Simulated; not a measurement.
## V_Mg-Te_S (0) in a 56-atom cell of MgSc2S4 (Fd-3m)

Aim: the structure, spin and electronic states of V_Mg-Te_S in MgSc2S4 (Fd-3m) with charge 0. The model is a cell of 56 host atoms with 1 site emptied and Te put on another atom's site.

Calculated with an electronic-structure code; plane-wave PAW DFT, PBEsol; relaxation and single points of a defect supercell.

### 1. Set-up

The cell holds 55 atoms: 7 Mg, 16 Sc, 31 S and 1 Te. Cell: a = 10.581 Å, b = 10.581 Å, c = 10.581 Å, α = 90.0°, β = 90.0°, γ = 90.0°. It derives from MgSc2S4 (space group Fd-3m). Nearest the centre at fractional (0.317, 0.683, 0.683): Te25 at 1.22 Å, S53 at 3.07 Å, S41 at 3.07 Å, S37 at 3.07 Å, Sc17 at 3.38 Å, Sc11 at 3.38 Å, Sc12 at 3.38 Å, S29 at 3.91 Å.

Known beforehand: the electronic dielectric constant, 6.61, and the static one, 15.67, from a response run on this crystal (DFPT, PBEsol) at that run's own cell.

The cell's shortest repeat is 10.6 Å.

### 2. Relaxing the atoms, PBEsol

Each atom starts 0.05 Å or so off its site in a random direction: a symmetric start keeps its symmetry, and would miss off-centre moves and Jahn–Teller distortions. Forces are taken at one point at (¼, ¼, ¼).

A first try with fixed occupations did not converge (80 cycles in all, 2.5 min). This run has a Fermi–Dirac width of 0.01 eV.

q0.relax_smeared/input.yaml

```yaml
crystal:
  lattice:
    - [10.58071308, 0.0, 0.0]
    - [0.0, 10.58071308, 0.0]
    - [0.0, 0.0, 10.58071308]
  atoms:
    - { symbol: Mg, position: [0.0, 0.0, 0.0] }
    - { symbol: Mg, position: [0.0, 0.5, 0.5] }
    - { symbol: Mg, position: [0.5, 0.0, 0.5] }
    - { symbol: Mg, position: [0.5, 0.5, 0.0] }
    - { symbol: Mg, position: [0.25, 0.25, 0.25] }
    - { symbol: Mg, position: [0.75, 0.25, 0.75] }
    - { symbol: Mg, position: [0.75, 0.75, 0.25] }
    - { symbol: Sc, position: [0.125, 0.125, 0.625] }
    - { symbol: Sc, position: [0.125, 0.625, 0.125] }
    - { symbol: Sc, position: [0.625, 0.125, 0.125] }
    - { symbol: Sc, position: [0.625, 0.625, 0.625] }
    - { symbol: Sc, position: [0.375, 0.375, 0.625] }
    - { symbol: Sc, position: [0.375, 0.875, 0.125] }
    - { symbol: Sc, position: [0.875, 0.375, 0.125] }
    - { symbol: Sc, position: [0.875, 0.875, 0.625] }
    - { symbol: Sc, position: [0.375, 0.125, 0.875] }
    - { symbol: Sc, position: [0.375, 0.625, 0.375] }
    - { symbol: Sc, position: [0.875, 0.125, 0.375] }
    - { symbol: Sc, position: [0.875, 0.625, 0.875] }
    - { symbol: Sc, position: [0.125, 0.375, 0.875] }
    - { symbol: Sc, position: [0.125, 0.875, 0.375] }
    - { symbol: Sc, position: [0.625, 0.375, 0.375] }
    - { symbol: Sc, position: [0.625, 0.875, 0.875] }
    - { symbol: S, position: [0.38308278, 0.11691722, 0.11691722] }
    - { symbol: Te, position: [0.38308278, 0.61691722, 0.61691722] }
    - { symbol: S, position: [0.88308278, 0.11691722, 0.61691722] }
    - { symbol: S, position: [0.88308278, 0.61691722, 0.11691722] }
    - { symbol: S, position: [0.36691722, 0.36691722, 0.86691722] }
    - { symbol: S, position: [0.36691722, 0.86691722, 0.36691722] }
    - { symbol: S, position: [0.86691722, 0.36691722, 0.36691722] }
    - { symbol: S, position: [0.86691722, 0.86691722, 0.86691722] }
    - { symbol: S, position: [0.36691722, 0.13308278, 0.63308278] }
    - { symbol: S, position: [0.36691722, 0.63308278, 0.13308278] }
    - { symbol: S, position: [0.86691722, 0.13308278, 0.13308278] }
    - { symbol: S, position: [0.86691722, 0.63308278, 0.63308278] }
    - { symbol: S, position: [0.11691722, 0.11691722, 0.38308278] }
    - { symbol: S, position: [0.11691722, 0.61691722, 0.88308278] }
    - { symbol: S, position: [0.61691722, 0.11691722, 0.88308278] }
    - { symbol: S, position: [0.61691722, 0.61691722, 0.38308278] }
    - { symbol: S, position: [0.38308278, 0.38308278, 0.38308278] }
    - { symbol: S, position: [0.38308278, 0.88308278, 0.88308278] }
    - { symbol: S, position: [0.88308278, 0.38308278, 0.88308278] }
    - { symbol: S, position: [0.88308278, 0.88308278, 0.38308278] }
    - { symbol: S, position: [0.13308278, 0.36691722, 0.63308278] }
    - { symbol: S, position: [0.13308278, 0.86691722, 0.13308278] }
    - { symbol: S, position: [0.63308278, 0.36691722, 0.13308278] }
    - { symbol: S, position: [0.63308278, 0.86691722, 0.63308278] }
    - { symbol: S, position: [0.13308278, 0.13308278, 0.86691722] }
    - { symbol: S, position: [0.13308278, 0.63308278, 0.36691722] }
    - { symbol: S, position: [0.63308278, 0.13308278, 0.36691722] }
    - { symbol: S, position: [0.63308278, 0.63308278, 0.86691722] }
    - { symbol: S, position: [0.11691722, 0.38308278, 0.11691722] }
    - { symbol: S, position: [0.11691722, 0.88308278, 0.61691722] }
    - { symbol: S, position: [0.61691722, 0.38308278, 0.61691722] }
    - { symbol: S, position: [0.61691722, 0.88308278, 0.11691722] }
  host:
    repeats: [1, 1, 1]
    atoms:
      - { symbol: Mg, position: [0.0, 0.0, 0.0] }
      - { symbol: Mg, position: [0.0, 0.5, 0.5] }
      # ... 54 more atoms of the perfect host
basis:
  ecutwfc: 420
  xc_grid: 2
hamiltonian:
  xc: pbesol
kpoints:
  mp_grid: { grid: [1, 1, 1], shift: [0.25, 0.25, 0.25] }
scf:
  occupations: { method: fermi_dirac, width: 0.01 }
  max_iter: 80
output:
  forces: true
  charged_corrections:
    epsilon: 6.61
    static_epsilon: 15.67
    defect_position: [0.316541, 0.683459, 0.683459]
relax:
  f_tol: 0.02
  max_steps: 80
  random_displacement: { amplitude: 0.05, seed: 4465 }
checkpoint:
  write: "../q0.relax_smeared.run"
  compress: false
  write_wavefunctions: true
  write_every: 100000
```

On the command line:

```console
$ dft run input.yaml --threads 4 --pin off --max-ram 14131MiB --backend cpu --events-out ev --progress --plain --runs-dir out
```

Numbers of over 12 decimals in the logs are rounded to 6 here.

The program printed:

```text
[... repeated set-up lines and file paths are left out, and long positions are rounded to six places ...]
Engine: dft, x86_64-unknown-linux-gnu
Pseudopotentials: kind: paw
Pseudopotential: Mg, paw, valence charge 10, recommended cutoff 420 eV (normal), Mg.paw
Pseudopotential: Sc, paw, valence charge 11, recommended cutoff 420 eV (normal), Sc.paw
Pseudopotential: S, paw, valence charge 6, recommended cutoff 420 eV (normal), S.paw
Pseudopotential: Te, paw, valence charge 16, recommended cutoff 420 eV (normal), Te.paw
Functional definition: PBEsol
  exchange = pbesol_x
  correlation = pbesol_c
Crystal: 55 atoms, lattice volume = 1184.527 Å³
Basis set: ecut = 420 eV, 23031 PW (Γ), exchange–correlation on 144×144×144 points (8 copies of the dense FFT grid, shifted against one another)
Bands: 279, of which v1, the nominal top of the filled ones, is band 224 counted from 1 (223 counted from 0)
Symmetry: 1 space group operations
k-points: 1
Non-local potential: Mg, projectors of the file, l = 0: 3, l = 1: 2, l = 2: 1
Non-local potential: Sc, projectors of the file, l = 0: 3, l = 1: 2, l = 2: 3, l = 3: 1
Non-local potential: S, projectors of the file, l = 0: 2, l = 1: 2, l = 2: 2
Non-local potential: Te, projectors of the file, l = 0: 2, l = 1: 2, l = 2: 2, l = 3: 2
PAW form: soft (Blöchl's): semilocal exchange-correlation on the pseudo side does not see the compensation charge
PAW frozen core: Mg, regenerated for the run's functional, and the local potential with it (the file was generated under x = pbe(κ = 0.804, μ = 0.219515), c = pbe(β = 0.066725))
PAW frozen core: Sc, regenerated for the run's functional, and the local potential with it (the file was generated under x = pbe(κ = 0.804, μ = 0.219515), c = pbe(β = 0.066725))
PAW frozen core: S, regenerated for the run's functional, and the local potential with it (the file was generated under x = pbe(κ = 0.804, μ = 0.219515), c = pbe(β = 0.066725))
PAW frozen core: Te, regenerated for the run's functional, and the local potential with it (the file was generated under x = pbe(κ = 0.804, μ = 0.219515), c = pbe(β = 0.066725))
PAW one-centre angular grid: Mg, 110 points (default); XC on 64 Gauss nodes
PAW one-centre angular grid: Sc, 590 points (default); XC on 64 Gauss nodes
PAW one-centre angular grid: S, 110 points (default); XC on 64 Gauss nodes
PAW one-centre angular grid: Te, 590 points (default); XC on 64 Gauss nodes
Initial density: superposition of atomic densities (neutral atoms: chi_scale 0, normalization atom), corrected by the library's trained network
Initial wavefunctions: pseudopotential atomic-orbital guess
Functional: x = pbesol(κ = 0.804, μ = 0.123457), c = pbesol(β = 0.046)
SCF iter   1: F=—  HF=-81594.263664 eV  |F-HF|=—  |Δ(HF+E_count)|=         —  Δρ=6.33e-3  dr2=1.23e0  ethr=1.77e-3  ⟨swp⟩=6.0  Hψ=1123  notcnv=0  defer=6
preconditioner: auto → LDOS  [insulator: Δε(μ)=0.071 eV  Ē_g=7.432 eV  σ=0.010 eV  W_gap=0.94  n_scr=250 (ndim 8)  ℏωp=17.2 eV  f_vac=0.027  D(μ)=10.84/eV (n_scr^D=32)  ε∞_Penn≈6.4  β→1.0]
SCF iter   2: F=—  HF=-81594.295870 eV  |F-HF|=—  |Δ(HF+E_count)|=   3.22e-2  Δρ=7.17e-3  dr2=1.29e0  ethr=2.76e-4  ⟨swp⟩=3.0  Hψ=461  notcnv=0  defer=48
SCF iter   3: F=—  HF=-81594.045603 eV  |F-HF|=—  |Δ(HF+E_count)|=   2.50e-1  Δρ=1.72e-3  dr2=1.16e-1  ethr=2.76e-4  ⟨swp⟩=3.0  Hψ=339  notcnv=0  defer=48
SCF iter   4: F=—  HF=-81594.039469 eV  |F-HF|=—  |Δ(HF+E_count)|=   6.13e-3  Δρ=1.01e-3  dr2=5.63e-2  ethr=2.60e-5  ⟨swp⟩=2.0  Hψ=237  notcnv=0  defer=48
SCF iter   5: F=—  HF=-81594.036588 eV  |F-HF|=—  |Δ(HF+E_count)|=   2.88e-3  Δρ=7.76e-4  dr2=3.32e-2  ethr=1.26e-5  ⟨swp⟩=2.0  Hψ=237  notcnv=0  defer=48
SCF iter   6: F=—  HF=-81594.034120 eV  |F-HF|=—  |Δ(HF+E_count)|=   2.47e-3  Δρ=5.23e-4  dr2=1.55e-2  ethr=7.42e-6  ⟨swp⟩=2.0  Hψ=237  notcnv=0  defer=48
SCF iter   7: F=—  HF=-81594.032723 eV  |F-HF|=—  |Δ(HF+E_count)|=   1.40e-3  Δρ=3.60e-4  dr2=6.07e-3  ethr=3.45e-6  ⟨swp⟩=2.0  Hψ=334  notcnv=0  defer=48
SCF iter   8: F=—  HF=-81594.032947 eV  |F-HF|=—  |Δ(HF+E_count)|=   2.24e-4  Δρ=2.81e-4  dr2=3.23e-3  ethr=1.35e-6  ⟨swp⟩=1.0  Hψ=279  notcnv=0  defer=48
SCF iter   9: F=—  HF=-81594.032547 eV  |F-HF|=—  |Δ(HF+E_count)|=   4.01e-4  Δρ=1.92e-4  dr2=1.29e-3  ethr=7.21e-7  ⟨swp⟩=2.0  Hψ=252  notcnv=0  defer=48
SCF iter  10: F=—  HF=-81594.032373 eV  |F-HF|=—  |Δ(HF+E_count)|=   1.74e-4  Δρ=1.30e-4  dr2=5.23e-4  ethr=2.87e-7  ⟨swp⟩=2.0  Hψ=328  notcnv=0  defer=48
SCF iter  11: F=—  HF=-81594.032316 eV  |F-HF|=—  |Δ(HF+E_count)|=   5.71e-5  Δρ=8.12e-5  dr2=2.17e-4  ethr=1.17e-7  ⟨swp⟩=2.0  Hψ=328  notcnv=0  defer=48
SCF iter  12: F=—  HF=-81594.032297 eV  |F-HF|=—  |Δ(HF+E_count)|=   1.84e-5  Δρ=6.40e-5  dr2=1.30e-4  ethr=4.85e-8  ⟨swp⟩=2.0  Hψ=328  notcnv=0  defer=48
SCF iter  13: F=—  HF=-81594.032283 eV  |F-HF|=—  |Δ(HF+E_count)|=   1.46e-5  Δρ=4.28e-5  dr2=6.76e-5  ethr=2.91e-8  ⟨swp⟩=2.0  Hψ=328  notcnv=0  defer=48
SCF iter  14: F=—  HF=-81594.032276 eV  |F-HF|=—  |Δ(HF+E_count)|=   6.62e-6  Δρ=2.83e-5  dr2=3.31e-5  ethr=1.51e-8  ⟨swp⟩=2.0  Hψ=260  notcnv=0  defer=48
SCF iter  15: F=—  HF=-81594.032273 eV  |F-HF|=—  |Δ(HF+E_count)|=   2.72e-6  Δρ=2.15e-5  dr2=1.94e-5  ethr=7.40e-9  ⟨swp⟩=2.0  Hψ=327  notcnv=0  defer=48
SCF iter  16: F=—  HF=-81594.032272 eV  |F-HF|=—  |Δ(HF+E_count)|=   1.53e-6  Δρ=1.56e-5  dr2=1.10e-5  ethr=4.33e-9  ⟨swp⟩=2.0  Hψ=381  notcnv=0  defer=48
SCF iter  17: F=-81594.032266 eV  HF=-81594.032271 eV  |F-HF|=4.82e-6  |Δ(HF+E_count)|=   7.65e-7  Δρ=1.14e-5  dr2=5.34e-6  ethr=2.23e-9  ⟨swp⟩=3.0  Hψ=689  notcnv=0
SCF 1 converged in 17 iterations: F = -81594.032266 eV  dr2 = 5.34e-6
  greatest PAW one-centre occupation: 1.000 electrons in one spin orbital (limit 2), on the Mg atom at site 4 (counted from 0), in its partial waves of l = 0
relax step   1: F+E_penalty+E_count = -81594.03226628 eV  Δ(F+E_penalty+E_count) = +0.000e0 eV  max|allowed force component| = 2.739e0 eV/Å  Δτ_max = 0.0000 Å  (17 SCF iters, dr2 threshold 1.00e-5 eV, accepted)
[... the SCF cycles and remarks between the steps are left out from here to the last step ...]
relax step   2: F+E_penalty+E_count = -81595.25681792 eV  Δ(F+E_penalty+E_count) = -1.225e0 eV  max|allowed force component| = 1.069e0 eV/Å  Δτ_max = 0.1949 Å  (18 SCF iters, dr2 threshold 1.00e-4 eV, accepted)
relax step   3: F+E_penalty+E_count = -81595.75019359 eV  Δ(F+E_penalty+E_count) = -4.934e-1 eV  max|allowed force component| = 3.475e-1 eV/Å  Δτ_max = 0.1949 Å  (14 SCF iters, dr2 threshold 7.15e-5 eV, accepted)
relax step   4: F+E_penalty+E_count = -81595.78593935 eV  Δ(F+E_penalty+E_count) = -3.575e-2 eV  max|allowed force component| = 1.901e-1 eV/Å  Δτ_max = 0.1453 Å  (17 SCF iters, dr2 threshold 1.27e-5 eV, accepted)
relax step   5: F+E_penalty+E_count = -81595.74546543 eV  Δ(F+E_penalty+E_count) = +4.047e-2 eV  max|allowed force component| = 2.475e-1 eV/Å  Δτ_max = 0.1354 Å  (20 SCF iters, dr2 threshold 3.82e-6 eV, rejected (line search))
relax step   6: F+E_penalty+E_count = -81595.83008978 eV  Δ(F+E_penalty+E_count) = -4.415e-2 eV  max|allowed force component| = 6.815e-2 eV/Å  Δτ_max = 0.0677 Å  (11 SCF iters, accepted)
relax step   7: F+E_penalty+E_count = -81595.83301422 eV  Δ(F+E_penalty+E_count) = -2.924e-3 eV  max|allowed force component| = 6.547e-2 eV/Å  Δτ_max = 0.0591 Å  (23 SCF iters, dr2 threshold 5.97e-7 eV, accepted)
relax step   8: F+E_penalty+E_count = -81595.83684605 eV  Δ(F+E_penalty+E_count) = -3.832e-3 eV  max|allowed force component| = 1.727e-2 eV/Å  Δτ_max = 0.0170 Å  (19 SCF iters, dr2 threshold 5.51e-7 eV, accepted)
iter 1 solved again at ethr=1.21e-10 eV; its pass at ethr=3.10e-3 eV (dr2=5.40e-7 eV) is discarded
SCF iter   1: F=—  HF=-81595.837673 eV  |F-HF|=—  |Δ(HF+E_count)|=         —  Δρ=4.24e-6  dr2=5.44e-7  ethr=1.21e-10  ⟨swp⟩=1.0  Hψ=775  notcnv=0  defer=48
SCF iter   2: F=—  HF=-81595.836847 eV  |F-HF|=—  |Δ(HF+E_count)|=   8.27e-4  Δρ=4.78e-6  dr2=6.56e-7  ethr=1.21e-10  ⟨swp⟩=2.0  Hψ=456  notcnv=0  defer=48
SCF iter   3: F=—  HF=-81595.836846 eV  |F-HF|=—  |Δ(HF+E_count)|=   3.20e-8  Δρ=3.79e-6  dr2=4.69e-7  ethr=1.21e-10  ⟨swp⟩=2.0  Hψ=411  notcnv=0  defer=48
SCF iter   4: F=—  HF=-81595.836846 eV  |F-HF|=—  |Δ(HF+E_count)|=  5.82e-10  Δρ=3.77e-6  dr2=4.50e-7  ethr=1.05e-10  ⟨swp⟩=2.0  Hψ=327  notcnv=0  defer=48
SCF iter   5: F=—  HF=-81595.836846 eV  |F-HF|=—  |Δ(HF+E_count)|=   3.83e-8  Δρ=3.08e-6  dr2=2.75e-7  ethr=1.01e-10  ⟨swp⟩=2.0  Hψ=233  notcnv=0  defer=48
SCF iter   6: F=—  HF=-81595.836846 eV  |F-HF|=—  |Δ(HF+E_count)|=   2.73e-8  Δρ=2.85e-6  dr2=1.93e-7  ethr=6.13e-11  ⟨swp⟩=2.0  Hψ=232  notcnv=0  defer=48
SCF iter   7: F=—  HF=-81595.836846 eV  |F-HF|=—  |Δ(HF+E_count)|=   5.05e-9  Δρ=2.27e-6  dr2=1.69e-7  ethr=4.30e-11  ⟨swp⟩=2.0  Hψ=233  notcnv=0  defer=48
SCF iter   8: F=—  HF=-81595.836846 eV  |F-HF|=—  |Δ(HF+E_count)|=  5.53e-10  Δρ=1.50e-6  dr2=1.10e-7  ethr=3.77e-11  ⟨swp⟩=2.0  Hψ=232  notcnv=0  defer=48
SCF iter   9: F=—  HF=-81595.836846 eV  |F-HF|=—  |Δ(HF+E_count)|=   5.62e-9  Δρ=1.63e-6  dr2=1.03e-7  ethr=2.23e-11  ⟨swp⟩=3.0  Hψ=689  notcnv=0
SCF iter  10: F=-81595.836846 eV  HF=-81595.836846 eV  |F-HF|=5.47e-8  |Δ(HF+E_count)|=   2.33e-9  Δρ=1.06e-6  dr2=6.18e-8  ethr=2.23e-11  ⟨swp⟩=3.0  Hψ=604  notcnv=0
SCF 9 converged in 10 iterations: F = -81595.836846 eV  dr2 = 6.18e-8
relax step   9: F+E_penalty+E_count = -81595.83684637 eV  Δ(F+E_penalty+E_count) = -3.169e-7 eV  max|allowed force component| = 1.726e-2 eV/Å  Δτ_max = 0.0000 Å  (10 SCF iters, accepted)
NSCF: frozen V_eff on 1 k-points
the band table was solved once a step of the walk had ended and its energy, with any forces and stress, was formed, with the checks that follow a solve (1078 applications of the Hamiltonian). They found nothing against the state; [...]
SCF converged after 10 iterations
Free energy (F): -81595.836846 eV
Harris-Foulkes:  -81595.836846 eV  (|F-HF|=5.47e-8)
Internal energy: -81595.814747 eV  (E = F + TS)
E sigma→0 (E₀):  -81595.825797 eV
Entropy (-TS):   -0.022099 eV (-0.402 meV/atom)
Fermi energy:    6.114023 eV
--- Per-component energies (eV) ---
  E_band       = -5763.906093
  E_kinetic    = 8234.057035
  E_local      = -33282.693314  (includes V_loc(G=0)·N_el)
  E_nonlocal   = 2544.922279
  E_hartree    = 12233.724510
  E_xc         = -4991.829362
  E_vxc        = -5174.994322  (∫ρ·V_xc dr)
  E_paw        = -39560.751815  (= ΣΔE_a)
  E_vpaw       = -2552.642682  (= ΣTr[D̂ρ^β])
  E_aug_tail   = 0.000002  (compensation charges beyond the density's cutoff)
  E_ewald      = -26778.015762
  E_core_change = 4.771680  (= ΣΔE_core)
  E_smearing   = -0.022099  (= −TS)
  E_closure    = -0.000000  (closes the sum)
  Σ components = -81595.836846   (vs F -81595.836846, Δ=0.00e0)
--- Forces (eV/Å), atoms counted from 1 ---
  atom   1  Mg     0.00036735    -0.00100899    -0.00073006
  atom   2  Mg    -0.00630681    -0.00108472    -0.00091984
  [... 8 atoms left out ...]
  atom  11  Sc    -0.00137608     0.00002321    -0.00434608
  atom  12  Sc     0.00446904     0.00305865     0.00476752
  [... 4 atoms left out ...]
  atom  17  Sc     0.00663511     0.00401914     0.00299993
  [... 7 atoms left out ...]
  atom  25  Te     0.00185449    -0.00609819    -0.00414914
  [... 3 atoms left out ...]
  atom  29  S     -0.00712502    -0.01250951     0.00133209
  [... 7 atoms left out ...]
  atom  37  S     -0.00831555     0.00086538     0.00354171
  [... 3 atoms left out ...]
  atom  41  S     -0.00020885     0.00318141     0.00165513
  [... 2 atoms left out ...]
  atom  44  S     -0.00073120    -0.00135371    -0.00069688
  [... 2 atoms left out ...]
  atom  47  S     -0.00110432    -0.00867954     0.01258784
  [... 5 atoms left out ...]
  atom  53  S     -0.00494514     0.00084935     0.00075378
  [... 2 atoms left out ...]
  max |Σ_I F_I| component: 6.83e-5 eV/Å
--- Band table (eV) ---
  k-point 0: bands = ["-68.5166", "-68.5148", "-68.5066", "-68.5066", [... 271 left out ...] "10.0211", "10.0515", "10.0616", "10.1094"]
--- Relaxed structure (9 steps of the walk, 8 accepted, 0 SCFs on fresh bases) ---
  F+E_penalty+E_count = -81595.83684637 eV   max|allowed force component| = 1.726e-2 eV/Å
  atoms:
    - { symbol: Mg, position: [0.002504, -0.000885, -0.001031] }
    - { symbol: Mg, position: [0.004074, 0.500093, 0.499964] }
    [... 8 atoms left out ...]
    - { symbol: Sc, position: [0.631259, 0.628063, 0.628056] }
    - { symbol: Sc, position: [0.370775, 0.363998, 0.621092] }
    [... 4 atoms left out ...]
    - { symbol: Sc, position: [0.370642, 0.621164, 0.363783] }
    [... 7 atoms left out ...]
    - { symbol: Te, position: [0.350713, 0.647908, 0.647659] }
    [... 3 atoms left out ...]
    - { symbol: S, position: [0.365946, 0.861551, 0.370812] }
    [... 7 atoms left out ...]
    - { symbol: S, position: [0.119002, 0.615608, 0.879086] }
    [... 3 atoms left out ...]
    - { symbol: S, position: [0.383801, 0.885406, 0.885314] }
    [... 2 atoms left out ...]
    - { symbol: S, position: [0.131451, 0.360737, 0.631233] }
    [... 2 atoms left out ...]
    - { symbol: S, position: [0.636698, 0.868104, 0.634388] }
    [... 5 atoms left out ...]
    - { symbol: S, position: [0.118739, 0.879438, 0.615490] }
    [... 2 atoms left out ...]
```

It took 7.5 min on 4 threads of AMD EPYC 7571, shared host; peak memory 2.2 GiB; 28 min of CPU time.

Step by step:

```csv
step,energy less that of the first step (eV),largest force component (eV/Å)
1,0.0000,2.7393
2,-1.2246,1.0693
3,-1.7179,0.3475
4,-1.7537,0.1901
5,-1.7132,0.2475
6,-1.7978,0.0682
7,-1.8007,0.0655
8,-1.8046,0.0173
9,-1.8046,0.0173
```

Relaxation step 5 was tried and not accepted.

The atoms that moved most (Å, from the sites as typed, ahead of the random displacement, the mean shift of all atoms taken out):

```csv
atom,dx,dy,dz,length
Te25,-0.336,0.323,0.322,0.567
Sc17,-0.040,-0.045,-0.122,0.136
Sc12,-0.039,-0.121,-0.044,0.134
Sc9,-0.002,0.011,-0.099,0.100
Sc8,-0.003,-0.099,0.010,0.099
Sc11,0.072,0.028,0.029,0.083
Sc19,0.075,0.021,-0.004,0.078
Sc15,0.074,-0.002,0.021,0.077
```

The largest force component ends at 0.0173 eV/Å, within the tolerance of 0.02 eV/Å. The energy fell by 1.80 eV, counted from the randomly displaced start.

Neighbours of the ideal centre at the end:

```csv
atom,distance (Å)
Te25,0.645
S37,3.028
S53,3.033
S41,3.104
Sc11,3.432
Sc12,3.491
Sc17,3.493
S28,3.842
S29,3.843
```

(Part 1 of 2 ends here.)

[Logs are printed without paths, hosts, clocks, repeated set-up lines and the standing remarks that a program may print on its own settings, such as how far it seeks lower states.]

[Hosts, paths, dates, database ids (printed as entryN), source tags and the programs' standing remarks are cut or masked in the printed files.]

[A defect's name tells the site on which it was built; relaxed atoms can leave that site.]

[For some hosts the program warned that the k-mesh of the response run may be too coarse for force constants and the static dielectric constant; such warnings are not shown here.]
